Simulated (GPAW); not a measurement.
## NaCuO2 (C2/m): G0W0 on several meshes in GPAW

How does the mesh move the gap of NaCuO2 (C2/m)?

Calculated with GPAW 26.7.0; LDA and many-body steps on it, plane waves.

## 1. The structure

It takes space group C2/m (No. 12, monoclinic). The conventional cell has a = 6.354 Å, b = 2.748 Å, c = 6.104 Å, α = 90.00°, β = 120.76°, γ = 90.00°. Nearest to Na lie 6 O at 2.31 to 2.39 Å. Nearest to Cu lie 4 O at 1.85 Å. Nearest to O lie 2 Cu at 1.85 Å and 3 Na at 2.31 to 2.39 Å. Farther neighbours and most contacts between anions are not listed.

Structure file:

```cif
data_structure
_symmetry_space_group_name_H-M 'P 1'
_symmetry_Int_Tables_number 1
_cell_length_a 3.4614
_cell_length_b 3.4614
_cell_length_c 6.1043
_cell_angle_alpha 117.993
_cell_angle_beta 117.993
_cell_angle_gamma 46.775
_cell_volume 45.80
loop_
_atom_site_label
_atom_site_type_symbol
_atom_site_fract_x
_atom_site_fract_y
_atom_site_fract_z
_atom_site_occupancy
Na1 Na 0.50000 0.50000 0.50000 1
Cu2 Cu 0.00000 0.00000 0.00000 1
O3 O 0.65500 0.65500 0.23000 1
O4 O 0.34500 0.34500 0.77000 1
```

The cell and positions come from the Crystallography Open Database and are kept as given unless a step says otherwise.

## 2. Empty states on the mesh, 4×4×2 mesh, 164 bands

This step: GPAW 26.7.0; DFT, LDA, plane waves, PAW.

The sums over transitions need many empty states on a uniform mesh; this step solves for them.

The input, run.py:

```python
import json
import numpy as np
from gpaw.mpi import world
from gpaw import GPAW

calc = GPAW('gs.gpw').fixed_density(kpts={'size': (4, 4, 2), 'gamma': True},
    parallel={'domain': 1, 'band': 1},
    txt='nscf.txt')
calc.diagonalize_full_hamiltonian(nbands=164)
calc.write('full.gpw', mode='all')
res = {}
kpts = calc.get_ibz_k_points()
res['kpts'] = kpts
res['eigenvalues'] = [calc.get_eigenvalues(kpt=k) for k in range(len(kpts))]
res['n_electrons'] = calc.get_number_of_electrons()

if world.rank == 0:
    with open('result.json', 'w') as f:
        json.dump(res, f, default=lambda x: x.tolist())
```

On the command line:

```
$ mpirun -n 4 gpaw python run.py
```

Numbers of over 12 decimals in the logs are rounded to 6 here.

The program printed:

```text
Diagonalizing LCAO Hamiltonian
Converting LCAO to pw mode
convergence criteria:
- Maximum integral of absolute [eigenst]ate change: 4e-08 eV^2 / valence electron
maximum number of iterations: 100

SCF iterations
|iter     |     time |      energy | eigst |  dens |
|iter:   1|  |             | +0.74 |       |
|iter:   2|  |             | -1.06 |       |
|iter:   3|  |             | -1.13 |       |
[...]
|iter:   7|  |             | -5.72 |       |
|iter:   8|  |             | -7.02 |       |
|iter:   9|  |             | -7.85c|       |
SCF steps: 9
  __  _  _
 | _ |_)|_||  |
 |__||  | ||/\| - 26.7.0

Input parameters:
  mode=PW(ecut=600.0),
  convergence={'density': 1e-06, 'bands': -3},
  gpts=array([20, 20, 35]),
  kpts=MonkhorstPack(size=(4, 4, 2), gamma=True),
  maxiter=100,
  nbands=23,
  occupations=Occupations(name='fermi-dirac', width=0.001, fixmagmom=False),
  parallel={'domain': 1, 'band': 1},
  xc=XC(name='LDA')
Matrix size: 1537x1537
# Writing to full.gpw (mode='all')
  [... matrices ...]

timing:  # [seconds]
  Total: 15.242  # ━━━━━━━━━━━━━━━━━━━━━━━━━━━━━━━━━━━━━━━━━━━━━━━━━━━━━━━━━━
```

Run time: 20 s. Hardware: 4 MPI ranks of Arm Neoverse V1, shared host; peak memory 1.4 GiB.

Numbers from this step:

```
gap                                                           : 0.5186 eV
k of the valence top                                          : 0, 0, 0.5
k of the conduction bottom                                    : 0.25, 0, 0.5
least direct gap                                              : 0.9934 eV
k points computed                                             : 14
lowest point of the top converged band, above the valence top : 116.0464 eV
```

On this mesh the gap is 0.519 eV.

## 3. 4×4×2

Now the one-shot GW correction: screening in the RPA, then the self-energy of the levels asked for.

This step: G0W0 on LDA, plane waves, PAW.

The input, run.py:

```python
import json
import numpy as np
from gpaw.mpi import world
from gpaw.response.g0w0 import G0W0

gw = G0W0('full.gpw',
    filename='gw',
    kpts=[0, 1, 5],
    bands=(13, 17),
    ecut=39,
    nbands=25,
    integrate_gamma='WS',
    ppa=True)
gw.calculate()
res = {mode: {k: v for k, v in r.items() if k != 'sigma_eskwn'}
       for mode, r in gw.all_results.items()}

if world.rank == 0:
    with open('result.json', 'w') as f:
        json.dump(res, f, default=lambda x: x.tolist())
```

On the command line:

```
$ mpirun -n 4 gpaw python run.py
```

The program printed:

```text
Using integrator: PointIntegrator
FrequencyGridDescriptor(from 0.000+0.000j to 0.000+27.211j eV, 2 points)
Nonperiodic BCs:  [False False False]
Using integrator: PointIntegrator
FrequencyGridDescriptor(from 0.000+0.000j to 0.000+27.211j eV, 2 points)
Nonperiodic BCs:  [False False False]
  ___  _ _ _
 |   || | | |
 | | || | | |
 |__ ||_____|
 |___|

BZ k-points: Symmetries present (total): 4

  [... matrices ...]
32 k-points: 4 x 4 x 2 Monkhorst-Pack grid + [1/8,1/8,1/4]
14 k-points in the irreducible part of the Brillouin zone
       k-points in crystal coordinates                weights
   0:     0.00000000    0.00000000    0.00000000          1/32
   1:     0.00000000    0.00000000    0.50000000          1/32
   2:     0.25000000   -0.25000000    0.00000000          2/32
   3:     0.25000000   -0.25000000    0.50000000          2/32
   4:     0.25000000    0.00000000    0.00000000          4/32
   5:     0.25000000    0.00000000    0.50000000          4/32
   6:     0.25000000    0.25000000    0.00000000          2/32
   7:     0.25000000    0.25000000    0.50000000          2/32
   8:     0.50000000    0.00000000    0.00000000          2/32
   9:     0.50000000    0.00000000    0.50000000          2/32
          ...
  13:     0.50000000    0.50000000    0.50000000          1/32

Distributing spins, k-points and bands (1 x 3 x 4) over 4 processes
Number of blocks: 1

Quasi particle states:
k-points (IBZ indices): [0, 1, 5]
Band range: (13, 17)
  [... matrices ...]
Computational parameters:
Plane wave cut-off: 39 eV
Number of bands: 25
Coulomb cutoff: None
Broadening: 0.1 eV

fxc modes: GW
Kernel: RPA
Using Godby-Needs plasmon-pole approximation:
  Fitting energy: i*E0, E0 = 1.000 Hartree
Summing all q:

Calculating screened Coulomb potential
No Coulomb truncation
FrequencyGridDescriptor(from 0.000+0.000j to 0.000+27.211j eV, 2 points)
Removing empty qpoint cache files...

Calculating chi0 body with:
    Ground state adapter containing:
    Number of spins: 1
    Number of kpoints: 32
    Number of irreducible kpoints: 14
    Number of completely occupied states: 15
    Number of partially occupied states: 15
    Occupied states memory: 3.204345703125 M / cpu

    Linear response parametrization:
    q_c: [0.0, 0.0, 0.0]
    Number of frequency points: 2
    Planewave cutoff: 39.0
    Number of bands: 25
    Number of planewaves: 31
    Broadening (eta): 1e-06
    comm.size: 4
    kncomm.size: 4
    blockcomm.size: 1

    Memory estimate of potentially large arrays:
        chi0_wGG: 0.029327 M / cpu
Integrating chi0 body.

Symmetries of q_c:
    Direct symmetries (Uq -> q): 4
    Indirect symmetries (TUq -> q): 0
In total 4 allowed symmetries.

  [... matrices ...]
14 groups of equivalent kpoints. 56.25% reduction.

Integral kind: response function
Integrating chi0 head and wings.

Symmetries of q_c:
    Direct symmetries (Uq -> q): 4
    Indirect symmetries (TUq -> q): 0
In total 4 allowed symmetries.

  [... matrices ...]
14 groups of equivalent kpoints. 56.25% reduction.

Integral kind: response function wings

Calculating chi0 body with:
    Ground state adapter containing:
    Number of spins: 1
    Number of kpoints: 32
    Number of irreducible kpoints: 14
    Number of completely occupied states: 15
    Number of partially occupied states: 15
    Occupied states memory: 3.204345703125 M / cpu

    Linear response parametrization:
[... the further q-points ...]

Results:
f:      Occupation numbers
eps:     KS-eigenvalues [eV]
vxc:     KS vxc [eV]
exx:     Exact exchange [eV]
sigma:   Self-energies [eV]
dsigma:  Self-energy derivatives
Z:       Renormalization factors
qp:      QP-energies [eV]

k-point 0 (0): (0.000, 0.000, 0.000)                GW
band       f     eps     vxc     exx   sigma  dsigma       Z      qp
                                                                   GW
  13   1.000   1.392 -21.129 -24.780   4.316  -0.392   0.719   1.869
  14   1.000   2.380 -27.708 -34.888   6.404  -0.419   0.705   1.833
  15   0.000   4.135 -29.949 -25.993  -1.533  -0.408   0.710   5.856
  16   0.000   6.354 -16.868 -12.244  -3.091  -0.252   0.799   7.579

k-point 1 (1): (0.000, 0.000, 0.500)                GW
band       f     eps     vxc     exx   sigma  dsigma       Z      qp
                                                                   GW
  13   1.000   0.949 -21.232 -25.302   4.608  -0.384   0.722   1.338
  14   1.000   2.442 -27.796 -34.938   6.364  -0.416   0.706   1.893
[...]
k-point 2 (5): (0.250, 0.000, 0.500)                GW
band       f     eps     vxc     exx   sigma  dsigma       Z      qp
                                                                   GW
[...]
14   1.000   1.967 -25.959 -32.909   6.361  -0.425   0.702   1.555
  15   0.000   2.961 -30.047 -26.250  -1.592  -0.384   0.723   4.554
  16   0.000   8.808 -16.896 -11.531  -3.361  -0.297   0.771  10.353
```

Elapsed: 10 s, on 4 MPI ranks; peak memory 1.4 GiB.

This step gave:

```yaml
g0w0_gap_on_the_points_computed: 2.662 eV
least_direct_g0w0_gap_on_the_computed_points: 3.000 eV
z_at_the_valence_top: 0.7062
z_at_the_conduction_bottom: 0.7227
starting_gap_on_the_mesh: 0.5186 eV
k_of_the_valence_top: 0, 0, 0.5
k_of_the_conduction_bottom: 0.25, 0, 0.5
```

The gap on the mesh goes from 0.52 eV to 2.66 eV, a correction of +2.14 eV.

## 4. Empty states on the mesh, 6×6×4 mesh, 35 bands

This step: DFT, LDA, plane waves, PAW.

The input, run.py:

```python
import json
import numpy as np
from gpaw.mpi import world
from gpaw import GPAW

calc = GPAW('gs.gpw').fixed_density(kpts={'size': (6, 6, 4), 'gamma': True},
    nbands=41,
    convergence={'bands': 35},
    txt='nscf.txt')
calc.write('full.gpw', mode='all')
res = {}
kpts = calc.get_ibz_k_points()
res['kpts'] = kpts
res['eigenvalues'] = [calc.get_eigenvalues(kpt=k) for k in range(len(kpts))]
res['n_electrons'] = calc.get_number_of_electrons()

if world.rank == 0:
    with open('result.json', 'w') as f:
        json.dump(res, f, default=lambda x: x.tolist())
```

On the command line:

```
$ mpirun -n 4 gpaw python run.py
```

The program printed:

```text
Diagonalizing LCAO Hamiltonian
Converting LCAO to pw mode
convergence criteria:
- Maximum integral of absolute [eigenst]ate change: 4e-08 eV^2 / valence electron
maximum number of iterations: 100

SCF iterations
|iter     |     time |      energy | eigst |  dens |
|iter:   1|  |             | +3.18 |       |
|iter:   2|  |             | +1.68 |       |
|iter:   3|  |             | +0.76 |       |
[...]
|iter:  12|  |             | -6.46 |       |
|iter:  13|  |             | -7.13 |       |
|iter:  14|  |             | -7.68c|       |
SCF steps: 14
  __  _  _
 | _ |_)|_||  |
 |__||  | ||/\| - 26.7.0

Input parameters:
  mode=PW(ecut=600.0),
  convergence={'bands': 35},
  gpts=array([20, 20, 35]),
  kpts=MonkhorstPack(size=(6, 6, 4), gamma=True),
  maxiter=100,
  nbands=41,
  occupations=Occupations(name='fermi-dirac', width=0.001, fixmagmom=False),
  parallel={},
  xc=XC(name='LDA')
# Writing to full.gpw (mode='all')
  [... matrices ...]

timing:  # [seconds]
  Total: 0.049  # ━━━━━━━━━━━━━━━━━━━━━━━━━━━━━━━━━━━━━━━━━━━━━━━━━━━━━━━━━━━
```

Elapsed: 20 s, on 4 MPI ranks; peak memory 0.81 GiB; 81 s of CPU time.

This step gave:

```
gap                                                           : 0.4289 eV
k of the valence top                                          : 0, 0, 0.5
k of the conduction bottom                                    : 0.1667, -0.1667, 0.5
least direct gap                                              : 0.7446 eV
k points computed                                             : 47
lowest point of the top converged band, above the valence top : 27.79 eV
```

On this mesh the gap is 0.429 eV.

## 5. 6×6×4

This step: G0W0 on LDA, plane waves, PAW.

The input, run.py:

```python
import json
import numpy as np
from gpaw.mpi import world
from gpaw.response.g0w0 import G0W0

gw = G0W0('full.gpw',
    filename='gw',
    kpts=[0, 2, 5],
    bands=(13, 17),
    ecut=39,
    nbands=25,
    integrate_gamma='WS',
    ppa=True)
gw.calculate()
res = {mode: {k: v for k, v in r.items() if k != 'sigma_eskwn'}
       for mode, r in gw.all_results.items()}

if world.rank == 0:
    with open('result.json', 'w') as f:
        json.dump(res, f, default=lambda x: x.tolist())
```

On the command line:

```
$ mpirun -n 4 gpaw python run.py
```

The program printed:

```text
Using integrator: PointIntegrator
FrequencyGridDescriptor(from 0.000+0.000j to 0.000+27.211j eV, 2 points)
Nonperiodic BCs:  [False False False]
Using integrator: PointIntegrator
FrequencyGridDescriptor(from 0.000+0.000j to 0.000+27.211j eV, 2 points)
Nonperiodic BCs:  [False False False]
  ___  _ _ _
 |   || | | |
 | | || | | |
 |__ ||_____|
 |___|

BZ k-points: Symmetries present (total): 4

  [... matrices ...]
144 k-points: 6 x 6 x 4 Monkhorst-Pack grid + [1/12,1/12,1/8]
47 k-points in the irreducible part of the Brillouin zone
       k-points in crystal coordinates                weights
   0:     0.00000000    0.00000000    0.00000000          1/144
   1:     0.00000000    0.00000000    0.25000000          2/144
   2:     0.00000000    0.00000000    0.50000000          1/144
[...]
9:     0.16666667    0.00000000    0.50000000          4/144
          ...
  46:     0.50000000    0.50000000    0.50000000          1/144

Distributing spins, k-points and bands (1 x 3 x 4) over 4 processes
Number of blocks: 1

Quasi particle states:
k-points (IBZ indices): [0, 2, 5]
Band range: (13, 17)
  [... matrices ...]
Computational parameters:
Plane wave cut-off: 39 eV
Number of bands: 25
Coulomb cutoff: None
Broadening: 0.1 eV

fxc modes: GW
Kernel: RPA
Using Godby-Needs plasmon-pole approximation:
  Fitting energy: i*E0, E0 = 1.000 Hartree
Summing all q:

Calculating screened Coulomb potential
No Coulomb truncation
FrequencyGridDescriptor(from 0.000+0.000j to 0.000+27.211j eV, 2 points)
Removing empty qpoint cache files...

Calculating chi0 body with:
    Ground state adapter containing:
    Number of spins: 1
    Number of kpoints: 144
    Number of irreducible kpoints: 47
    Number of completely occupied states: 15
[...]
comm.size: 4
    kncomm.size: 4
    blockcomm.size: 1

    Memory estimate of potentially large arrays:
        chi0_wGG: 0.029327 M / cpu
Integrating chi0 body.

Symmetries of q_c:
    Direct symmetries (Uq -> q): 4
    Indirect symmetries (TUq -> q): 0
In total 4 allowed symmetries.

  [... matrices ...]
47 groups of equivalent kpoints. 67.361111% reduction.

Integral kind: response function
Integrating chi0 head and wings.

Symmetries of q_c:
    Direct symmetries (Uq -> q): 4
    Indirect symmetries (TUq -> q): 0
In total 4 allowed symmetries.

  [... matrices ...]
47 groups of equivalent kpoints. 67.361111% reduction.

Integral kind: response function wings

Calculating chi0 body with:
    Ground state adapter containing:
    Number of spins: 1
    Number of kpoints: 144
    Number of irreducible kpoints: 47
    Number of completely occupied states: 15
    Number of partially occupied states: 15
[... the further q-points ...]

Results:
f:      Occupation numbers
eps:     KS-eigenvalues [eV]
vxc:     KS vxc [eV]
exx:     Exact exchange [eV]
sigma:   Self-energies [eV]
dsigma:  Self-energy derivatives
Z:       Renormalization factors
qp:      QP-energies [eV]

k-point 0 (0): (0.000, 0.000, 0.000)                GW
band       f     eps     vxc     exx   sigma  dsigma       Z      qp
                                                                   GW
  13   1.000   1.392 -21.129 -24.912   4.378  -0.386   0.721   1.821
  14   1.000   2.380 -27.708 -34.891   6.350  -0.409   0.710   1.789
  15   0.000   4.135 -29.949 -25.837  -1.587  -0.401   0.714   5.938
[...]
k-point 1 (2): (0.000, 0.000, 0.500)                GW
band       f     eps     vxc     exx   sigma  dsigma       Z      qp
                                                                   GW
[...]
k-point 2 (5): (0.167, -0.167, 0.500)                GW
band       f     eps     vxc     exx   sigma  dsigma       Z      qp
                                                                   GW
[...]
15   0.000   2.871 -29.753 -26.084  -1.435  -0.375   0.727   4.496
  16   0.000   9.632 -17.676 -11.861  -3.614  -0.298   0.771  11.329
```

Wall time 68 s (4 MPI ranks); peak memory 1.8 GiB; 4.5 min of CPU time.

Numbers from this step:

- G0W0 gap on the points computed: 2.648 eV
- least direct G0W0 gap on the computed points: 2.946 eV
- Z at the valence top: 0.7106
- Z at the conduction bottom: 0.7271
- starting gap on the mesh: 0.4289 eV
- k of the valence top: 0, 0, 0.5
- k of the conduction bottom: 0.1667, -0.1667, 0.5

Against G0W0 in GPAW (4×4×2 mesh, 25 bands, screening to 39 eV, Godby-Needs plasmon pole), the gap moves by −0.013 eV.

## 6. The runs together

Times are wall times on 4 MPI ranks of Arm Neoverse V1, shared host, good to a factor of about two.

| run | mesh | bands | screening cutoff (eV) | DFT gap (eV) | gap on the mesh (eV) | direct (eV) | time |
| --- | --- | --- | --- | --- | --- | --- | --- |
| 4×4×2 | 4×4×2 | 25 | 39 | 0.519 | 2.662 | 3.000 | 10 s |
| 6×6×4 | 6×6×4 | 25 | 39 | 0.429 | 2.648 | 2.946 | 68 s |

## 7. What came out

```yaml
4x4x2: 2.662 eV
6x6x4: 2.648 eV
known_limits: not at the basis limit; d shell near the gap, gap tends to lie low; coarse k mesh
```

What this shows: 6×6×4: −0.013 eV against 4×4×2, −0.090 eV of it in the start. Bands and cutoff are finite, so the gap is not at the basis limit. The miss can reach some tenths of an eV and take either sign; the mesh is an error of its own. These stock PAW sets were not made for GW. In the G0W0 runs levels were corrected at 3 k points alone, so a gap called «on the mesh» is the least over those, and an edge elsewhere would be missed. A denser mesh or path gives a starting gap of 0.31 eV: the GW mesh misses a band edge, so its gaps are not the fundamental one. The 4×4×2 mesh is coarse for this cell, which bears on the long-range parts of exchange and screening. Mesh or cutoff lie under what a gap needs, so these runs test behaviour and cost; their gaps are not to be quoted. A d shell, filled or nearly so, lies near the gap. One-shot GW converges very slowly in bands there, not always from below, and on a semilocal start the gap tends to come out low; starts rich in exact exchange can overshoot instead.

[Paths, hosts, dates, memory and timing lines, banners, echoed tables and standing remarks are left out of the program output.]

[Logs are printed without paths, hosts, clocks, repeated set-up lines and the standing remarks that a program may print on its own settings, such as how far it seeks lower states.]

[Runs of the session that timed out or met a known fault of the program may be left out.]

[Hosts, paths, dates, database ids (printed as entryN), source tags and the programs' standing remarks are cut or masked in the printed files.]
